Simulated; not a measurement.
Computed results, one entry a study.

```xyz
2
Lattice="3.514 0.000 0.000 0.000 3.514 0.000 0.000 0.000 3.514" Properties=species:S:1:pos:R:3 pbc="T T T" subject="LiPb (Pm-3m): from the cell to its phonons" method="DFT PBEsol, scalar-relativistic, plane waves, PseudoDojo norm-conserving pseudopotentials" program="unnamed code" settings_of_one_run="cutoff 1006.82 eV, 12×12×12 k-mesh, 4×4×4 q-mesh, Methfessel-Paxton occupations, smearing width 0.15 eV" cost="4 runs, 7.1 min in all on 4 threads of Arm Neoverse V2, shared host (the runs of this entry)" notes="The database entry behind the starting cell is an old determination (1941). The program’s warnings: eigensolver not converged. With no gap, or one that is small against the smearing, the frequencies hang on the k mesh and the smearing, most of all near Kohn anomalies. The phonon runs are without spin polarisation, although the cell has an odd electron count. Spin-orbit coupling is left out, which can matter for the heavy elements here. A phonon run warned that its eigensolver left some bands unconverged in a pass. These are harmonic frequencies at zero temperature: anharmonic shifts, linewidths and thermal expansion are left out." space_group_after_relaxation_within_0p01_a="Pm-3m" volume_per_atom="21.7 Å³" electronic_character="no gap on this mesh" highest_optical_mode_at_the_zone_centre_no_lo_to_term="257 cm⁻¹" lowest_optical_zone_centre_mode="257 cm⁻¹" lowest_mode_on_the_q_mesh_acoustic_modes_at_gamma_apart="21.9 cm⁻¹" highest_frequency_on_the_path_or_at_a_solved_wavevector="273 cm⁻¹" zero_point_energy_per_atom="27.8 meV" heat_capacity_at_300_k="23.5 J/(mol atoms K)" vibrational_entropy_at_300_k="42.2 J/(mol atoms K)" debye_temperature_second_moment="337 K" imaginary_modes_on_the_4x4x4_q_mesh="none"
Li    1.757    1.757    1.757
Pb    0.000    0.000    0.000
```

[Logs are printed without paths, hosts, clocks, repeated set-up lines and the standing remarks that a program may print on its own settings, such as how far it seeks lower states.]

[Hosts, paths, dates, database ids (printed as entryN), source tags and the programs' standing remarks are cut or masked in the printed files.]
